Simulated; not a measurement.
# ThBr4 (I4_1/amd): La_Th, q = 0, part 2 of 2

Aim: the structure, spin and electronic states of La_Th in ThBr4 (I4_1/amd) with charge 0. The model is a cell of 80 host atoms with 1 Th taken out and 1 La put in.

Plane-wave PAW DFT, PBEsol; relaxation and single points of a defect supercell.

So far: The starting structure; Relaxation, PBEsol.

## Step 3: Single point

Level of this step: plane-wave PAW DFT, PBEsol; single point of a supercell; PAW set soft_1.

The energy is taken again at one point at (¼, ¼, ¼), on the same structure. This run also reports how far each state near the gap is spread, and the spin density at the nuclei.

The sampling is now one point at (¼, ¼, ¼).

q0_M1.semi/input.yaml

```yaml
crystal:
  checkpoint: "../q0_M1.relax.run"
  host: checkpoint
basis:
  ecutwfc: 420
  xc_grid: 2
hamiltonian:
  xc: pbesol
  pseudopotentials: { kind: paw, paw: { folder: soft_1 }, xc_functional: pbe }
kpoints:
  mp_grid: { grid: [1, 1, 1], shift: [0.25, 0.25, 0.25] }
magnetization:
  spin_polarized: true
  initial_magnetization: 1
  spin_locking: { lock_magnetization: hard }
scf:
  occupations: { method: fixed }
  max_iter: 100
output:
  forces: true
  charged_corrections:
    epsilon: [4.85, 4.85, 4.38]
    static_epsilon: [12.45, 12.45, 7.43]
    defect_position: [0.5, 0.5, 0.5]
  eigenvalues: true
  eigenstates: { localisation: true }
  populations: true
  efg: {}
  write_density: true
  write_potential: true
  volumetric_format: npy
checkpoint:
  read: "../q0_M1.relax.run"
  write: "../q0_M1.semi.run"
  compress: false
  write_wavefunctions: false
  write_every: 100000
```

Command:

```console
$ dft run input.yaml --threads 4 --pin off --max-ram 17899MiB --backend cpu --events-out ev --progress --plain --runs-dir out
```

Numbers of over 12 decimals in the logs are rounded to 6 here.

The log of the run:

```text
[...]
crystal.checkpoint: the structure is that of <dir>, a `relax` run, at its step 4: its result, under pbesol at a charge of 0 e; 80 atoms read, 0 with a starting moment; crystal.structure_sha256 for this input is
Th: projections on atomic orbitals take those of the free atom [Xe 4f14 5d10] 5f0 6s2 6p6 6d2 7s2, of charge +0.00 (hamiltonian.pseudopotentials.projection_atoms); [...]
La: projections on atomic orbitals take those of the free atom [Kr 4d10] 4f0 5s2 5p6 5d1 6s2, of charge +0.00 (hamiltonian.pseudopotentials.projection_atoms); the dataset's partial waves leave at most 1.9e-5 of an orbital's norm unspanned inside its sphere
La, Th: output.efg is read without spin–orbit coupling, which moves field gradients at and beside such atoms by some per cent and up to a factor of two; PAW files take it under magnetization.noncollinear and magnetization.spin_orbit
[...]
Crystal: 80 atoms, lattice volume = 2517.505 Å³
Basis set: ecut = 420 eV, 49135 PW (Γ), exchange–correlation on 200×200×200 points (8 copies of the dense FFT grid, shifted against one another)
Bands: 400, of which v1, the nominal top of the filled ones, is band 320 counted from 1 (319 counted from 0)
Symmetry: 1 space group operations
[...]
k-points: 1
[...]
Stability of the state it starts from, as read at its close in the collinear treatment: not read negative (Ritz values of 1 − χ₀K, real part plus size of imaginary part, from 1.0 to 1.7, by its mixing steps under no symmetry); [...]
Starting moments: Σ|m| = 1 μB on 80 of 80 sites; this step starts from the density that it was given
[...]
iter 1 solved again at ethr=1.28e-5 eV; its pass at ethr=3.10e-3 eV (dr2=8.16e-2 eV) is discarded
[...]
SCF iter  14: F=-377357.926902 eV  HF=-377357.926902 eV  |F-HF|=1.16e-10  |Δ(HF+E_count)|=   1.75e-9  Δρ=1.32e-7 (↑8.04e-8 ↓1.32e-7)  dr2=2.11e-9  dr2_m=8.46e-11  M=1.000 μB ∫|m|=1.071 μB  ethr=2.77e-12  ⟨swp⟩=7.0  Hψ=4008  notcnv=0
SCF 1 converged in 14 iterations: F = -377357.926902 eV  dr2 = 2.11e-9
[...]
SCF converged after 14 iterations
[...]
Magnetization: 1.0000 μB (320.0000 up, 319.0000 down)
Absolute magnetization: 1.0602 μB (∫|ρ↑−ρ↓|, with the PAW one-centre terms)
[...]
Per-site moments (μB) at R_I (Å): [(0.000139733, 1.163255), (0.000802476, 1.176911), (0.00985761, 1.171432), [... 77 left out ...]
Free energy (F): -377357.926902 eV
[...]
Internal energy: -377357.926902 eV  (E = F + TS)
E sigma→0 (E₀):  -377357.926902 eV
Fermi energy:    4.300564 (↑ 4.284133, ↓ 4.300564) eV
[...]
--- Forces (eV/Å), atoms counted from 1 ---
  atom   1  Th    -0.15907092     0.00504284    -0.05478463
  atom   2  Th     0.00184801     0.00015272    -0.00357838
  [... 6 atoms left out ...]
  atom   9  Br    -0.00092889     0.02334936     0.01992727
  atom  10  Br     0.04058019     0.00193162     0.04271454
  [... 3 atoms left out ...]
  atom  14  Br    -0.04850159     0.00123883     0.04511335
  [... 33 atoms left out ...]
  atom  48  Br     0.02134765     0.00187591    -0.01784462
  [... 4 atoms left out ...]
  atom  53  Br    -0.00042158    -0.02020825     0.02009365
  [... 13 atoms left out ...]
  atom  67  Br     0.00048063     0.04538334    -0.04566712
  [... 3 atoms left out ...]
  atom  71  Th    -0.00253732     0.16925110     0.04448329
  atom  72  La     0.00129803    -0.00254983    -0.00168540
  [... 2 atoms left out ...]
  atom  75  Br    -0.02052243     0.00070102    -0.01986511
  atom  76  Br    -0.00092842    -0.04598898    -0.04074598
  [... 4 atoms left out ...]
  max |Σ_I F_I| component: 7.76e-7 eV/Å
--- PAW observables at the nuclei: V_zz in 10²¹ V/m², potentials from the cell's mean, atoms counted from 1 ---
  [... 16 lines on atoms farther from the defect left out ...]
  atom   9  Br V_zz =   +11.519863   η = 0.5646   by run symmetry: allowed
            electrostatic potential = -4908.664208 V   contact ρ = 300932.595658 e/Å³   contact ρ_s (e/Å³): all electrons +0.002843, valence -0.005143
  atom  10  Br V_zz =    -8.506691   η = 0.9556   by run symmetry: allowed
[...]
atom  14  Br V_zz =    -8.507070   η = 0.9572   by run symmetry: allowed
[...]
atom  48  Br V_zz =   +11.520174   η = 0.5547   by run symmetry: allowed
[...]
atom  53  Br V_zz =   +11.527277   η = 0.5591   by run symmetry: allowed
[...]
atom  67  Br V_zz =    -8.528307   η = 0.9493   by run symmetry: allowed
[...]
atom  71  Th V_zz =   +17.416415   η = 0.5471   by run symmetry: allowed
[...]
atom  72  La V_zz =    +8.282158   η = 0.0038   by run symmetry: allowed
[...]
atom  75  Br V_zz =   +11.544918   η = 0.5639   by run symmetry: allowed
[...]
atom  76  Br V_zz =    -8.491168   η = 0.9582   by run symmetry: allowed
[...]
--- Band table (eV) ---
[...]
--- Löwdin populations: 80 sites ---
  site symbol       q [e]    m [muB]
     0     Th     11.4993    -0.0018
     1     Th     11.4950     0.0002
  [... 6 atoms left out ...]
     8     Br      7.1117     0.0420
     9     Br      7.0989     0.0457
  [... 3 atoms left out ...]
    13     Br      7.0990     0.0458
  [... 33 atoms left out ...]
    47     Br      7.1122     0.0416
  [... 4 atoms left out ...]
    52     Br      7.1123     0.0418
  [... 13 atoms left out ...]
    66     Br      7.0986     0.0461
  [... 3 atoms left out ...]
    70     Th     11.4995    -0.0019
    71     La     10.5246    -0.0017
  [... 2 atoms left out ...]
    74     Br      7.1118     0.0422
    75     Br      7.0987     0.0458
  [... 4 atoms left out ...]
  spilling = 0.003118 (of n_electrons = 639.000000)
```

Elapsed: 5.4 min, on 4 threads of Arm Neoverse V2, shared host; peak memory 8.9 GiB.

The column dr2 measures how far the density is from self-consistency, as an energy; F and HF (Harris–Foulkes) agree once it is small.

Under PBEsol at one point at (¼, ¼, ¼) the largest force component on this structure is 0.17 eV/Å, so it isn't at rest in these settings.

From eigenstates.tsv, first k-point; energies on the run's zero. The participation number counts the atoms that a state is spread over, of 80; bands count from 0.

```tsv
spin	band	energy (eV)	occupation	participation	largest share on	share
down	313	4.118	1.00	32.7	Br44	0.06
down	314	4.120	1.00	56.7	Br53	0.03
down	315	4.159	1.00	23.9	Br9	0.08
down	316	4.288	1.00	44.0	Br24	0.05
down	317	4.295	1.00	45.7	Br75	0.04
down	318	4.301	1.00	53.2	Br70	0.04
down	319	4.307	0.00	48.6	Br67	0.04
down	320	7.555	0.00	18.8	Th41	0.09
down	321	7.559	0.00	19.6	Th11	0.08
down	322	7.560	0.00	14.5	Th12	0.20
down	323	7.574	0.00	20.7	Th41	0.08
up	314	4.099	1.00	55.8	Br30	0.03
up	315	4.122	1.00	27.3	Br9	0.08
up	316	4.272	1.00	47.1	Br9	0.04
up	317	4.275	1.00	55.0	Br53	0.04
up	318	4.277	1.00	43.7	Br37	0.05
up	319	4.284	1.00	54.4	Br70	0.04
up	320	7.554	0.00	18.8	Th41	0.09
up	321	7.558	0.00	19.6	Th11	0.08
up	322	7.559	0.00	14.4	Th12	0.20
up	323	7.573	0.00	20.8	Th41	0.08
up	324	7.592	0.00	15.6	Th2	0.10
```

Under PBEsol at one point at (¼, ¼, ¼), the highest filled state is spin down, spread over 53 of 80 atoms, and the lowest empty one, 0.01 eV above it, is spin down, spread over 49 of 80 atoms.

Valence electrons by atom (Löwdin), nearest atoms first, with the excess over far atoms of the same element, which can also hold differences between inequivalent host sites (the log counts sites from 0):

```tsv
atom	distance from the centre (Å)	electrons	excess
La72	0.00	10.525	-
Br48	2.92	7.112	0.017
Br53	2.93	7.112	0.017
Br75	2.93	7.112	0.017
Br9	2.93	7.112	0.017
Br76	3.14	7.099	0.004
Br10	3.14	7.099	0.004
Br67	3.14	7.099	0.003
```

The largest moments in the atoms' spheres: Br67 0.04, Br76 0.04, Br10 0.04, Br14 0.04, Br75 0.04, Br9 0.04 μB.

Contact couplings A = (2/3) μ0 ge μB gN μN ρs / (2S h), for each element's most abundant magnetic isotope:

```tsv
atom	isotope	distance from the centre (Å)	contact spin density (e/Å³)	A (MHz)
Br70	79Br	5.62	0.0462	7.7
Br7	79Br	5.63	0.0461	7.7
Br16	79Br	5.63	0.0461	7.7
Br74	79Br	5.62	0.0460	7.7
Br18	79Br	9.35	0.0382	6.4
Br63	79Br	9.34	0.0380	6.3
Br39	79Br	9.34	0.0373	6.2
Br25	79Br	9.34	0.0369	6.2
La72	139La	0.00	-0.0533	-5.0
Th71	229Th	4.84	-0.152	-3.2
```

Spin density in the ac plane at fractional y = 0.500, through the centre, with atoms of Br and Th and La within 0.45 Å of it.

Ten even steps from '0' (-0.06 × 1e-2 e/Å³) to '9' (1.55 × 1e-2 e/Å³), each cell a mean:
```
000000000000000000000000000000000000000000
000000000000010000000000000000000000000000
000000000000110110000000000000000000100000
000000000000012210000000000000000023210000
000000000000122100000000000000000122100000
000000000000000000000000000000000000000000
000011000000000000000000011100000000000000
000110122100000001000000001464100000000000
000001221000001354210000026973100001111000
000000100000002564100000122210000001121000
000000000000001210000000000000000000000000
000000000000000000000000000000000000000000
000000000000000000000000000000000000000000
000000000000000010000000000000000000000000
000000000001103531000000000000000001221000
000000000001039941000000000000000013320000
000000000000135310000000000000000011100000
000000000000011000000000000000000000000000
000000000000000000000000000000000000000000
000000232100000010000000000111000000110000
000001221000000121100000013321000001211000
000000000000000121000000011100000011110000
000000000000000000000000000000000000000000
000000000000000000000000000000000000000000
```
Columns run along a (14.9 Å), rows up along c (14.9 Å). Atoms in or near the plane, at fractional coordinates: Br at (0.30, 0.34), Br at (0.12, 0.66), Br at (0.30, 0.84), Th at (0.00, 0.00), Th at (0.00, 0.50), Br at (0.62, 0.16), Br at (0.81, 0.34), Br at (0.63, 0.66), Th at (0.50, 0.00), La at (0.50, 0.50).

Valence density in the ac plane at fractional y = 0.500, through the centre, with atoms of Br and Th and La within 0.45 Å of it. It is the smooth field of the valence electrons, not physical close to the nuclei.

Ten even steps from '0' (0.0 e/Å³) to '9' (1.8 e/Å³), each cell a mean:
```
674100000000000001586674100000000000001586
421000000000012222244421000000000112222245
000000000002456531000000000000001456531000
000000000013555521000000000000013555521000
000000000012443200000000000000002343200000
000000000000110000000000000111000110000000
000024443100000000000000023553200000000000
000255564100011221100000255565210011221100
001355542000023443100001245542100013443100
111222100000013332100011122110000013432100
665210000000001110125664200000000001111135
477300000000000000379997200000000000001376
674100000000000001489984100000000000001586
421000000000012211234320000000000012221244
000000000001456531000000000000001456531000
000000000014655521000000000000013655521000
000000000013454210000000000000012443200000
000000000001111000000000000000000110000000
000023442100000000000000023442100000000000
000256664100011221100000255564100011221100
001355542000013443100001355542000013443100
111222110000013432100111222110000013432100
665210000000001111135665210000000001111125
467300000000000001376577300000000000001376
```
Columns run along a (14.9 Å), rows up along c (14.9 Å). Atoms in or near the plane, at fractional coordinates: Br at (0.30, 0.34), Br at (0.12, 0.66), Br at (0.30, 0.84), Th at (0.00, 0.00), Th at (0.00, 0.50), Br at (0.62, 0.16), Br at (0.81, 0.34), Br at (0.63, 0.66), Th at (0.50, 0.00), La at (0.50, 0.50).

Electrostatic potential energy in the ac plane at fractional y = 0.500, through the centre, with atoms of Br and Th and La within 0.45 Å of it. With pseudopotentials it is smooth inside the atoms' cores, unlike the true potential.

Values in eV, 13 rows by 16 columns, each cell a mean:
```
-29   2  10  11  10   7  -1 -35 -29   2  10  11  10   7   0 -34
  7   9  10  11  -6 -34   1   5   7   9  10  11  -5 -33   1   5
 11  11  11  10  -2  -6   8  10  11  11  11  10   0  -5   8  10
 11   4 -15   3   5   4   8  10  11   6 -17   1   5   4   8  10
  8 -10 -27   4   5  -1  -1   9   9  -6 -28   2   5   0  -3   8
-22  -2   8  10   9   5   5  -4 -14   1   8  10   9   5   3  -8
-47  -5   9  11  11  10   2 -27 -25  -2  10  11  11   9   0 -43
 -5   7  10  11   6  -7   3  -6  -2   8  10  11   6 -10   1 -10
 10  10  11  10 -15 -33   5   9  10  10  11  10 -11 -31   4   9
 11  10   7   8   5   4   9  11  11  10   7   8   5   5   9  11
 10  -6 -34   2   4   3   4  10  10  -6 -36   0   4   3   4  10
  1  -2  -2   8   7  -1  -3   5   1  -2  -3   8   7  -1  -3   5
-44  -7   9  11  10   9   3 -30 -44  -7   9  11  10   9   4 -29
```
Columns run along a (14.9 Å; values clipped at the 3rd and 97th percentile), rows up along c (14.9 Å). Atoms in or near the plane, at fractional coordinates: Br at (0.30, 0.34), Br at (0.12, 0.66), Br at (0.30, 0.84), Th at (0.00, 0.00), Th at (0.00, 0.50), Br at (0.62, 0.16), Br at (0.81, 0.34), Br at (0.63, 0.66), Th at (0.50, 0.00), La at (0.50, 0.50).

From the caveats of place-levels on the PBEsol run of this state at one point at (¼, ¼, ¼), each cut to its opening words:

- charge 0 (1 μB): a band-filling correction moves a carrier to the host's band edge, which changes its energy by -0.147 eV
- charge 0 (1 μB): its displacements don't fall off away from the defect: farther atoms stand 0.011 Å off the host's places

## Step 4: Results

| Item | Value |
| --- | --- |
| charge | 0 |
| total moment | 1.00 μB, locked in the input |
| energy gained in the first finished relaxation of this state as set up | 0.85 eV, from the randomly displaced start |
| largest displacement from the ideal sites | 0.09 Å |
| neighbours of La72 | Br 2.93, Br 2.93, Br 2.93, Br 2.93, Br 3.14, Br 3.14, Br 3.14, Br 3.14 Å |
| move of La72 off its site | 0.00 Å |
| highest filled state at the first k-point | spin down, spread over 53 of 80 atoms |
| lowest empty state at the first k-point | 0.01 eV above it, spin down, spread over 49 of 80 atoms |
| largest moment in an atom's sphere | 0.04 μB on Br67, 3.1 Å from the centre; 7 or more others come within a tenth of that |

What this shows: At charge 0 the cell relaxes by 0.85 eV from its start (a figure that depends in part on that start) in its first finished relaxation; after the last one (PBEsol) atoms stand up to 0.09 Å from the ideal sites; at the first k-point the highest filled state is spread over 53 of 80 atoms and the lowest empty one lies 0.01 eV above it. place-levels (PBEsol) holds charge 0 at 1 μB, and puts (0/−1) at 0.00 eV (with band filling) above the valence top, with a gap of 2.91 eV. The energy fell by 0.851 eV from the randomly displaced start; against the sites as typed, Br53 ends farthest off, by 0.09 Å, once the mean shift is taken out. Under PBEsol at one point at (¼, ¼, ¼), the place-levels run that reads this state adds a band-filling term of -0.15 eV, which it does where it finds carriers beyond a band edge of the host. Under PBEsol the spin or a carrier reads as spread out; as far as it is, those hyperfine couplings shrink as the cell grows and aren't those of a centre alone. Limits: one k-point off the zone centre stands for the whole zone; PBEsol makes the gap too small and tends to spread out bound carriers; spin–orbit coupling, which can matter with heavy atoms, is left out; force components of up to 0.17 eV/Å remain in a run at the final settings.

[Logs are printed without paths, hosts, clocks, repeated set-up lines and the standing remarks that a program may print on its own settings, such as how far it seeks lower states.]

[Hosts, paths, dates, database ids (printed as entryN), source tags and the programs' standing remarks are cut or masked in the printed files.]

[A defect's name tells the site on which it was built; relaxed atoms can leave that site.]

[For some hosts the program warned that the k-mesh of the response run may be too coarse for force constants and the static dielectric constant; such warnings are not shown here.]
